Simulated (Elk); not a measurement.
# Cost against accuracy in the optics of KF (Carobbiite), part 2 of 2

Aim: to see which settings the spectrum of KF (Carobbiite) depends on, and what each costs.

Elk 11.2.3 (patched build); DFT, LDA, all-electron APW+lo, Dirac cores, scalar-relativistic bands, independent-particle optical response without local fields.

So far. Step 8 (Ground state with TB-mBJ): With TB-mBJ the gap on the mesh is 10.13 eV, against 5.82 eV in the first ground state. Step 9 (Functional TB-mBJ): ε∞ goes from 2.06 to 1.61 and the main peak, at 9.96 eV before, now lies at 13.1 eV, at 3.1 times the base run's time with the bands' step included (this step alone took 1.1 s, against 0.99 s).

## (10) RPA with local fields, TB-mBJ

The induced potential is part of this response.

This step: DFT, mBJ, all-electron APW+lo, Dirac cores, scalar-relativistic bands, RPA, optical limit (Elk 11.2.3 (patched build)).

The input, elk.in:

```
tasks
  320

fxctype
  1

gmaxrf
  2.0

optcomp
  1 1

xctype
  100 208 12

metagga
  .true.

nempty
  12

lorbcnd
  .true.

rgkmax
  7.0

swidth
  0.0055124

wplot
  400 100 0
  0.0 0.58799

sppath
  './'

avec
  0.000000000000 5.049064746081 5.049064746081
  5.049064746081 0.000000000000 5.049064746081
  5.049064746081 5.049064746081 0.000000000000

atoms
  2
  'K.in'
  1
  0.000000000000 0.000000000000 0.000000000000   0.000 0.000 0.000
  'F.in'
  1
  0.500000000000 0.500000000000 0.500000000000   0.000 0.000 0.000

ngridk
  10 10 10
```

Started as:

```
> OMP_NUM_THREADS=4 elk
```

Output:

```text
┌─────────────────────────────────┐
│ Elk code version 11.2.3 started │
└─────────────────────────────────┘

Info(readinput): parameters set by metagga option
 lmaxi : 2
 gmaxvr :    16.00000000
 nrmtscf :    3.000000000
 msmgmt : 4
 epspot :    1000000.000
 epsengy :   0.1000000000E-05
 rminall :   0.1000000000E-04

┌────────────────────┐
│ Current task : 320 │
└────────────────────┘

Info(tddftlr):
 Dielectric tensor written to EPSILON_TDDFT_ij.OUT
 Inverse written to EPSINV_TDDFT_ij.OUT
 Macroscopic part written to EPSM_TDDFT_ij.OUT
 for components
  i = 1, j = 1

 Faraday angle parameters Δδ and Δβ written to FARADAY.OUT
 MOKE Kerr angle written to KERR_TDDFT.OUT
 Magnetic linear dichroism (MLD) spectrum written to MLD.OUT

 Note that the q-vector is zero and therefore the head of the
 tensor is a 3 × 3 matrix and the wings are 3 × ngrf matrices

┌──────────────────┐
│ Elk code stopped │
└──────────────────┘
```

It took 1.7 min on 4 threads of Arm Neoverse V1, shared host; peak memory 0.09 GiB; 6.6 min of CPU time.

This step gave:

- electronic dielectric constant ε∞, mean over x, y and z (by symmetry where fewer were run): 1.509
- main peak of Im epsilon, first axis: 13.37 eV

TB-mBJ gaps from this build of Elk lie 0.1 to 0.25 eV off published all-electron values in test cases.

The runs together. Im ε against photon energy; read off at these points:

```tsv
photon energy (eV)	functional TB-mBJ	RPA with local fields, TB-mBJ
0.00	0	-
0.50	2.8e-4	2.3e-4
1.00	5.7e-4	4.7e-4
1.50	8.7e-4	7.1e-4
2.00	0.00118	9.7e-4
2.50	0.00150	0.00124
3.00	0.00185	0.00153
3.50	0.00223	0.00185
4.00	0.00265	0.00220
4.50	0.00313	0.00260
5.00	0.00366	0.00305
5.50	0.00429	0.00358
6.00	0.00503	0.00422
6.50	0.00593	0.00499
7.00	0.00705	0.00597
7.50	0.00849	0.00723
8.00	0.0104	0.00893
8.50	0.0132	0.0114
9.00	0.0176	0.0153
9.50	0.0258	0.0227
10.00	0.0541	0.0489
10.50	0.180	0.167
11.00	0.332	0.303
11.50	0.541	0.463
12.00	0.713	0.601
12.50	1.08	0.924
13.00	1.22	1.12
13.08	1.26	1.16
13.36	1.25	1.18
13.50	1.17	1.11
14.00	1.00	0.981
14.50	0.739	0.711
14.76	0.862	0.834
15.00	0.788	0.793
15.50	0.466	0.468
```

Against “functional TB-mBJ”: ε∞ goes from 1.61 to 1.51 and the main peak goes from 13.1 to 13.4 eV, at 5.6 times that run's time with the bands' step included (this step alone took 1.7 min, against 1.1 s).

## (11) Bootstrap kernel, TB-mBJ

The bootstrap kernel takes its long-range strength from the dielectric function itself, with no typed parameter.

This step: DFT, mBJ, all-electron APW+lo, Dirac cores, scalar-relativistic bands, linear-response TDDFT with the bootstrap kernel, optical limit (Elk 11.2.3 (patched build)).

elk.in: that of step 10 with these lines changed.

```diff
@@ -4,3 +4,3 @@
 fxctype
-  1
+  210
```

Started as:

```
> OMP_NUM_THREADS=4 elk
```

Output:

```text
┌─────────────────────────────────┐
│ Elk code version 11.2.3 started │
└─────────────────────────────────┘

Info(readinput): parameters set by metagga option
 lmaxi : 2
 gmaxvr :    16.00000000
 nrmtscf :    3.000000000
 msmgmt : 4
 epspot :    1000000.000
 epsengy :   0.1000000000E-05
 rminall :   0.1000000000E-04

┌────────────────────┐
│ Current task : 320 │
└────────────────────┘
Info(tddftlr): done 10 bootstrap iterations
 head of matrix v⁻¹⸍² f_xc v⁻¹⸍² :   0.4081445748
  multiplied by -4π gives α :   -5.128895992
Info(tddftlr): done 20 bootstrap iterations
[...]
Info(tddftlr): done 60 bootstrap iterations
 head of matrix v⁻¹⸍² f_xc v⁻¹⸍² :   0.3892926919
  multiplied by -4π gives α :   -4.891996244

Info(tddftlr):
 Dielectric tensor written to EPSILON_TDDFT_ij.OUT
 Inverse written to EPSINV_TDDFT_ij.OUT
 Macroscopic part written to EPSM_TDDFT_ij.OUT
 for components
  i = 1, j = 1

 Faraday angle parameters Δδ and Δβ written to FARADAY.OUT
 MOKE Kerr angle written to KERR_TDDFT.OUT
 Magnetic linear dichroism (MLD) spectrum written to MLD.OUT

 Note that the q-vector is zero and therefore the head of the
 tensor is a 3 × 3 matrix and the wings are 3 × ngrf matrices

┌──────────────────┐
│ Elk code stopped │
└──────────────────┘
```

Run time: 1.7 min. Hardware: 4 threads; peak memory 0.09 GiB; 6.5 min of CPU time.

This step gave:

- electronic dielectric constant ε∞, mean over x, y and z (by symmetry where fewer were run): 1.837
- main peak of Im epsilon, first axis: 11.33 eV
- centre of weight of the strongest loss peak in the window: 13.57 eV

TB-mBJ gaps from this build of Elk lie 0.1 to 0.25 eV off published all-electron values in test cases.

The runs together. The Im ε by photon energy; read off at these points:

```tsv
photon energy (eV)	RPA with local fields, TB-mBJ	bootstrap kernel, TB-mBJ
0.50	2.3e-4	6.2e-4
1.00	4.7e-4	0.00125
1.50	7.1e-4	0.00190
2.00	9.7e-4	0.00260
2.50	0.00124	0.00336
3.00	0.00153	0.00419
3.50	0.00185	0.00514
4.00	0.00220	0.00622
4.50	0.00260	0.00750
5.00	0.00305	0.00905
5.50	0.00358	0.0110
6.00	0.00422	0.0134
6.50	0.00499	0.0165
7.00	0.00597	0.0208
7.50	0.00723	0.0270
8.00	0.00893	0.0364
8.50	0.0114	0.0520
9.00	0.0153	0.0818
9.50	0.0227	0.156
10.00	0.0489	0.539
10.50	0.167	2.01
11.00	0.303	2.95
11.32	0.305	3.82
11.50	0.463	2.84
12.00	0.601	2.16
12.50	0.924	1.48
13.00	1.12	1.07
13.36	1.18	0.869
13.50	1.11	0.810
14.00	0.981	0.639
14.50	0.711	0.552
14.80	0.836	0.548
15.00	0.793	0.447
15.50	0.468	0.286
```

Against “RPA with local fields, TB-mBJ”: ε∞ goes from 1.51 to 1.84 and the main peak, at 13.4 eV before, now lies at 11.3 eV, at about the same cost with the bands' step included (this step alone took 1.7 min, against 1.7 min).

## (12) Runs side by side

Times include the step that made the bands; memory is that of the last step alone.

Times are for 4 threads of Arm Neoverse V1, shared host. The series side by side:

```tsv
no.	run	electronic dielectric constant ε∞, mean over x, y and z (by symmetry where fewer were run)	main peak of Im epsilon, first axis (eV)	time	memory (GiB)
1	independent particles	2.055	9.957	6.9 s	0.04
2	RPA with local fields	1.916	9.982	66 s	0.06
3	bootstrap kernel	2.358	8.293	66 s	0.07
4	functional PBE	1.988	10.29	8.3 s	0.04
5	functional TB-mBJ	1.614	13.07	21 s	0.05
6	RPA with local fields, TB-mBJ	1.509	13.37	2 min	0.09
7	bootstrap kernel, TB-mBJ	1.837	11.33	2 min	0.09
```

## (13) Outcome

* electronic dielectric constant ε∞, mean over x, y and z (by symmetry where fewer were run) (independent particles): 2.06
* main peak of Im epsilon, first axis: 9.96 eV

**Reading.** ε∞ moves most in “RPA with local fields, TB-mBJ” (-27 %), “functional TB-mBJ” (-21 %) and “bootstrap kernel, local fields included” (+15 %). On the mesh the gap is 5.82 eV and the least direct gap 5.82 eV. With PBE the gap on the mesh is 6.21 eV, against 5.82 eV in the first ground state. With TB-mBJ the gap on the mesh is 10.13 eV, against 5.82 eV in the first ground state. Across the runs of step 12 the electronic dielectric constant ε∞, mean over x, y and z (by symmetry where fewer were run) runs from 1.51 (RPA with local fields, TB-mBJ) to 2.36 (bootstrap kernel), while the wall time spans a factor of 17. In the base spectrum excitons and phonon-assisted transitions are missing, and so are local fields; LDA gaps are as a rule too small, which pulls the onset down and ε∞ up. Long-range and bootstrap kernels model the attraction of electron and hole only roughly. The sum runs over mesh points, so small or evenly spaced maxima can still be ripples of the mesh.

[Machine, clock and banner lines and Python warnings are left out of the logs.]

[Logs are printed without paths, hosts, clocks, repeated set-up lines and the standing remarks that a program may print on its own settings, such as how far it seeks lower states.]

[Hosts, paths, dates, database ids (printed as entryN), source tags and the programs' standing remarks are cut or masked in the printed files.]
